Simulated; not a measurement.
# Mo_Ga in GaN (F-43m), charge +1, part 2 of 2

Aim: the structure, spin and electronic states of Mo_Ga in GaN (F-43m) with charge +1. The model is a cell of 54 host atoms with 1 Ga taken out and 1 Mo put in.

Plane-wave PAW DFT, r2SCAN; relaxation and single points of a defect supercell at fixed charge in a uniform background.

So far: The structure; Relaxing the atoms, r2SCAN.

**3. Single point on the relaxed structure**

Level of this step: plane-wave PAW DFT, r2SCAN; single point of a charged defect supercell on the structure relaxed with r2SCAN; PAW set soft_1.

This run also reports how far each state near the gap is spread, and the spin density at the nuclei.

qp1_M2.point/input.yaml

```yaml
crystal:
  checkpoint: "../qp1_M2.relax.run"
  host: checkpoint
total_charge: 1
basis:
  ecutwfc: 500
  xc_grid: 2
hamiltonian:
  xc: r2scan
  pseudopotentials: { kind: paw, paw: { folder: soft_1 } }
kpoints:
  mp_grid: { grid: [2, 2, 2], shift: [0.5, 0.5, 0.5] }
magnetization:
  spin_polarized: true
  initial_magnetization: 2
  spin_locking: { lock_magnetization: hard }
scf:
  occupations: { method: fermi_dirac, width: 0.01 }
  max_iter: 60
output:
  forces: true
  eigenvalues: true
  charged_corrections:
    epsilon: 6.0
    static_epsilon: 10.56
    defect_position: [0.333333, 0.666667, 0.666667]
  eigenstates: { localisation: true }
  populations: true
  efg: {}
checkpoint:
  read: "../qp1_M2.relax.run"
  write: "../qp1_M2.point.run"
  compress: false
  write_wavefunctions: false
  write_every: 100000
```

On the command line:

```bash
dft run input.yaml --threads 8 --pin off --max-ram 15073MiB --backend cpu --events-out ev --progress --plain --runs-dir out
```

Numbers of over 12 decimals in the logs are rounded to 6 here.

The log of the run:

```text
[...]
crystal.checkpoint: the structure is that of <dir>, a `relax` run, at its step 5: its result, under r2scan at a charge of 1 e; 54 atoms read, 1 with a starting moment; crystal.structure_sha256 for this input is
Mo: output.efg is read without spin–orbit coupling, which moves field gradients at and beside such atoms by some per cent and up to a factor of two; PAW files take it under magnetization.noncollinear and magnetization.spin_orbit
[...]
Crystal: 54 atoms, lattice volume = 614.353 Å³
Basis set: ecut = 500 eV, 15593 PW (Γ), exchange–correlation on 144×144×144 points (8 copies of the dense FFT grid, shifted against one another)
Bands: 298, of which v1, the nominal top of the filled ones, is band 243 counted from 1 (242 counted from 0)
Symmetry: 1 space group operations
[...]
k-points: 4 of 8 (time reversal used)
[...]
Stability of the state it starts from, as read at its close in the collinear treatment: not read, because the mixer in use, unlike msr1, does not test its closes by its own steps (another_mixer); its run was given moments
Starting moments: Σ|m| = 2 μB on 1 of 54 sites; this step starts from the density that it was given
[...]
SCF iter   2: F=-113948.564998 eV  HF=-113948.564998 eV  |F-HF|=2.39e-9  |Δ(HF+E_count)|=   1.80e-9  Δρ=4.81e-7 (↑4.77e-7 ↓4.81e-7)  dr2=4.28e-9  dr2_τ=3.33e-11  dr2_m=9.05e-13  M=2.000 μB ∫|m|=2.165 μB  ethr=1.59e-12  ⟨swp⟩=2.0  Hψ=4360  notcnv=0
SCF 1 converged in 2 iterations: F = -113948.564998 eV  dr2 = 4.28e-9
[...]
this state was not tested for a lower state beside it, because the mixer in use, unlike msr1, does not test its closes by its own steps (another_mixer; see scf.mixing.algorithm and scf.lower_state_search)
SCF converged after 2 iterations
Magnetization: 2.0000 μB (244.0000 up, 242.0000 down)
Absolute magnetization: 2.1634 μB (∫|ρ↑−ρ↓|, with the PAW one-centre terms)
[...]
Per-site moments (μB) at R_I (Å): [(-1.3783179704002743e-5, 0.802236), (-9.611626341311508e-5, 0.800639), (-1.3407105979100528e-5, 0.802249), [... 51 left out ...]
Free energy (F): -113948.564998 eV
[...]
Internal energy: -113948.564998 eV  (E = F + TS)
E sigma→0 (E₀):  -113948.564998 eV
Fermi energy:    11.782501 (↑ 11.782550, ↓ 11.036030) eV
[...]
--- Forces (eV/Å), atoms counted from 1 ---
  atom   1  Ga    -0.00001568    -0.00035898     0.00028022
  atom   2  N      0.00017898     0.00028274     0.00023660
  [... 15 atoms left out ...]
  atom  18  N     -0.00167168     0.00065996     0.00183782
  [... 2 atoms left out ...]
  atom  21  Ga    -0.00002457     0.00149189    -0.00133942
  [... 1 atom left out ...]
  atom  23  Ga     0.00019226    -0.00021536     0.00055747
  [... 6 atoms left out ...]
  atom  30  N      0.00306330    -0.00402528     0.00366507
  atom  31  Ga     0.00110220     0.00131528    -0.00030398
  [... 2 atoms left out ...]
  atom  34  N      0.00127968     0.00071024    -0.00113501
  atom  35  Mo     0.00140169     0.00360196    -0.00144056
  atom  36  N     -0.00051333    -0.00087183    -0.00012311
  [... 14 atoms left out ...]
  atom  51  Ga     0.00051871     0.00013442    -0.00033463
  [... 1 atom left out ...]
  atom  53  Ga    -0.00024466     0.00122564     0.00153088
  [... 1 atom left out ...]
  max |Σ_I F_I| component: 7.01e-3 eV/Å
--- PAW observables at the nuclei: V_zz in 10²¹ V/m², potentials from the cell's mean, atoms counted from 1 ---
  [... 34 lines on atoms farther from the defect left out ...]
  atom  18  N  V_zz =    -0.832101   η = 0.0589   by run symmetry: allowed
            electrostatic potential = -517.796518 V   contact ρ = 1412.969768 e/Å³   contact ρ_s (e/Å³): all electrons -0.030920, valence -0.010983
  [... 4 lines on atoms farther from the defect left out ...]
  atom  21  Ga V_zz =    +3.031120   η = 0.2061   by run symmetry: allowed
[...]
atom  23  Ga V_zz =    +3.040756   η = 0.1767   by run symmetry: allowed
[...]
atom  30  N  V_zz =    -0.832413   η = 0.0584   by run symmetry: allowed
[...]
atom  31  Ga V_zz =    +3.036748   η = 0.1753   by run symmetry: allowed
[...]
atom  34  N  V_zz =    -0.834591   η = 0.0591   by run symmetry: allowed
[...]
atom  35  Mo V_zz =    -0.010186   η = 0.7824   by run symmetry: allowed
[...]
atom  36  N  V_zz =    -0.804622   η = 0.0010   by run symmetry: allowed
[...]
atom  51  Ga V_zz =    +3.025977   η = 0.2050   by run symmetry: allowed
[...]
atom  53  Ga V_zz =    +3.036224   η = 0.1756   by run symmetry: allowed
[...]
--- Charged-cell corrections in eV (Makov–Payne, q = +1.000 e, ε = 6.000 of the electrons, 10.560 with the ions) ---
[...]
E_corr1          = +0.407697  (monopole, q²α_M/2εL)
  F Makov-Payne    = n/a  (the rows are of the electrons' constant alone; dft place-levels tells what screens the charge)
[...]
--- Band table (eV; the first three rows and the last of 8) ---
[...]
[... further k-points left out ...]
--- Löwdin populations: 54 sites ---
  site symbol       q [e]    m [muB]
     0     Ga     12.1503    -0.0002
     1      N      5.7971    -0.0001
  [... 15 atoms left out ...]
    17      N      5.7264     0.0119
  [... 2 atoms left out ...]
    20     Ga     12.1712     0.0154
  [... 1 atom left out ...]
    22     Ga     12.1712     0.0159
  [... 6 atoms left out ...]
    29      N      5.7264     0.0119
    30     Ga     12.1711     0.0158
  [... 2 atoms left out ...]
    33      N      5.7263     0.0118
    34     Mo     12.8065     1.7084
    35      N      5.7259     0.0107
  [... 14 atoms left out ...]
    50     Ga     12.1712     0.0154
  [... 1 atom left out ...]
    52     Ga     12.1712     0.0159
  [... 1 atom left out ...]
  spilling = 0.001674 (of n_electrons = 486.000000)
```

It took 53 s on 8 threads of Arm Neoverse V2, shared host; peak memory 8 GiB; 6.3 min of CPU time.

States next to the filling edge at the first k-point, on the run's own zero (eigenstates.tsv). The participation number counts the atoms that a state is spread over, of 54; bands count from 0.

```csv
spin,band,energy (eV),occupation,participation,largest share on,share
down,236,8.889,1.00,30.8,N6,0.05
down,237,8.898,1.00,30.6,N38,0.07
down,238,9.089,1.00,34.4,N24,0.04
down,239,9.089,1.00,34.4,N32,0.04
down,240,9.543,1.00,29.7,N44,0.05
down,241,9.543,1.00,29.7,N40,0.05
down,242,12.522,0.00,53.1,Mo35,0.03
down,243,12.988,0.00,2.8,Mo35,0.59
down,244,12.988,0.00,2.8,Mo35,0.59
down,245,13.445,0.00,6.9,Mo35,0.35
down,246,13.653,0.00,6.0,Mo35,0.38
up,238,9.070,1.00,34.1,N24,0.04
up,239,9.070,1.00,34.1,N32,0.04
up,240,9.534,1.00,29.3,N44,0.05
up,241,9.534,1.00,29.3,N40,0.05
up,242,10.922,1.00,3.0,Mo35,0.56
up,243,10.922,1.00,3.0,Mo35,0.56
up,244,12.476,0.00,50.9,Mo35,0.05
up,245,13.123,0.00,6.1,Mo35,0.37
up,246,13.301,0.00,5.2,Mo35,0.41
up,247,13.301,0.00,5.2,Mo35,0.41
up,248,14.311,0.00,51.4,N36,0.03
```

Under r2SCAN at the first k-point of a 2×2×2 shifted mesh, the highest filled state is spin up, spread over 3 of 54 atoms, and the lowest empty one, 1.55 eV above it, is spin up, spread over 51 of 54 atoms.

Löwdin populations of the atoms near the centre, and their excess over far atoms of the same element, which can also hold differences between inequivalent host sites (the log counts sites from 0):

```csv
atom,distance from the centre (Å),electrons,excess
Mo35,0.01,12.807,-
N36,1.98,5.726,-0.070
N34,1.98,5.726,-0.069
N30,1.99,5.726,-0.069
N18,1.99,5.726,-0.069
Ga53,3.21,12.171,0.022
Ga23,3.21,12.171,0.022
Ga51,3.21,12.171,0.022
```

The largest moments in the atoms' spheres: Mo35 0.98, N18 0.02, N30 0.02, N34 0.02, N36 0.01, Ga17 0.00 μB.

Contact couplings A = (2/3) μ0 ge μB gN μN ρs / (2S h), for each element's most abundant magnetic isotope:

```csv
atom,isotope,distance from the centre (Å),contact spin density (e/Å³),A (MHz)
Mo35,95Mo,0.01,-3.59,77.8
Ga17,69Ga,3.22,0.769,61.3
Ga33,69Ga,3.22,0.769,61.3
Ga29,69Ga,3.22,0.768,61.3
Ga53,69Ga,3.21,0.765,61.0
Ga23,69Ga,3.21,0.765,61.0
Ga31,69Ga,3.21,0.765,61.0
Ga5,69Ga,3.22,0.746,59.4
Ga51,69Ga,3.21,0.746,59.4
Ga13,69Ga,3.22,0.745,59.4
```

From the caveats of place-levels on the r2SCAN run of this state at a 2×2×2 shifted mesh, each cut to its opening words:

- charge +1 (2 μB): its alignment with the host at atomic sites is doubtful: the mean over the far sites moves by -0.0833 eV from their farther parts to their nearer, more than [...]
- charge +1 (2 μB): flagged: stability check not made

**4. Outcome**

| Property | Result |
| --- | --- |
| charge | +1 |
| total moment | 2.00 μB, locked in the input |
| energy gained in the first finished relaxation of this state as set up | 1.44 eV, from the randomly displaced start |
| largest displacement from the ideal sites | 0.04 Å |
| neighbours of Mo35 | N 1.98, N 1.99, N 1.99, N 1.99, Ga 3.22, Ga 3.22, Ga 3.22, Ga 3.22, Ga 3.22, Ga 3.22, Ga 3.22, Ga 3.22, Ga 3.22, Ga 3.22 Å |
| correction by place-levels, image charge and alignment (r2SCAN) | 0.45 eV |
| move of Mo35 off its site | 0.00 Å |
| highest filled state at the first k-point | spin up, spread over 3 of 54 atoms |
| lowest empty state at the first k-point | 1.55 eV above it, spin up, spread over 51 of 54 atoms |
| largest contact hyperfine coupling | 78 MHz (95Mo, Mo35) |

At charge +1 the cell relaxes by 1.44 eV from its start (a figure that depends in part on that start) in its first finished relaxation; after the last one (r2SCAN) atoms stand up to 0.04 Å from the ideal sites; at the first k-point the highest filled state is spread over 3 of 54 atoms and the lowest empty one lies 1.55 eV above it. place-levels (r2SCAN) holds charge +1 at 2 μB (lowest) and 0 μB (0.92 eV over the lowest), and puts (+2/+1) at 0.80 eV and (+1/0) at 2.24 eV (with band filling) above the valence top, with a gap of 2.17 eV. The energy fell by 1.438 eV from the randomly displaced start; against the sites as typed, N30 ends farthest off, by 0.04 Å, once the mean shift is taken out. Against a neutral run at the same places, place-levels reads the difference in charge as narrow (1.34 Å where it is widest against the cell, wide from 1.35 Å); the carrier so read can be that of either run. Limits: r2SCAN makes the gap too small and tends to spread out bound carriers.

[Logs are printed without paths, hosts, clocks, repeated set-up lines and the standing remarks that a program may print on its own settings, such as how far it seeks lower states.]

[Hosts, paths, dates, database ids (printed as entryN), source tags and the programs' standing remarks are cut or masked in the printed files.]

[A defect's name tells the site on which it was built; relaxed atoms can leave that site.]

[For some hosts the program warned that the k-mesh of the response run may be too coarse for force constants and the static dielectric constant; such warnings are not shown here.]
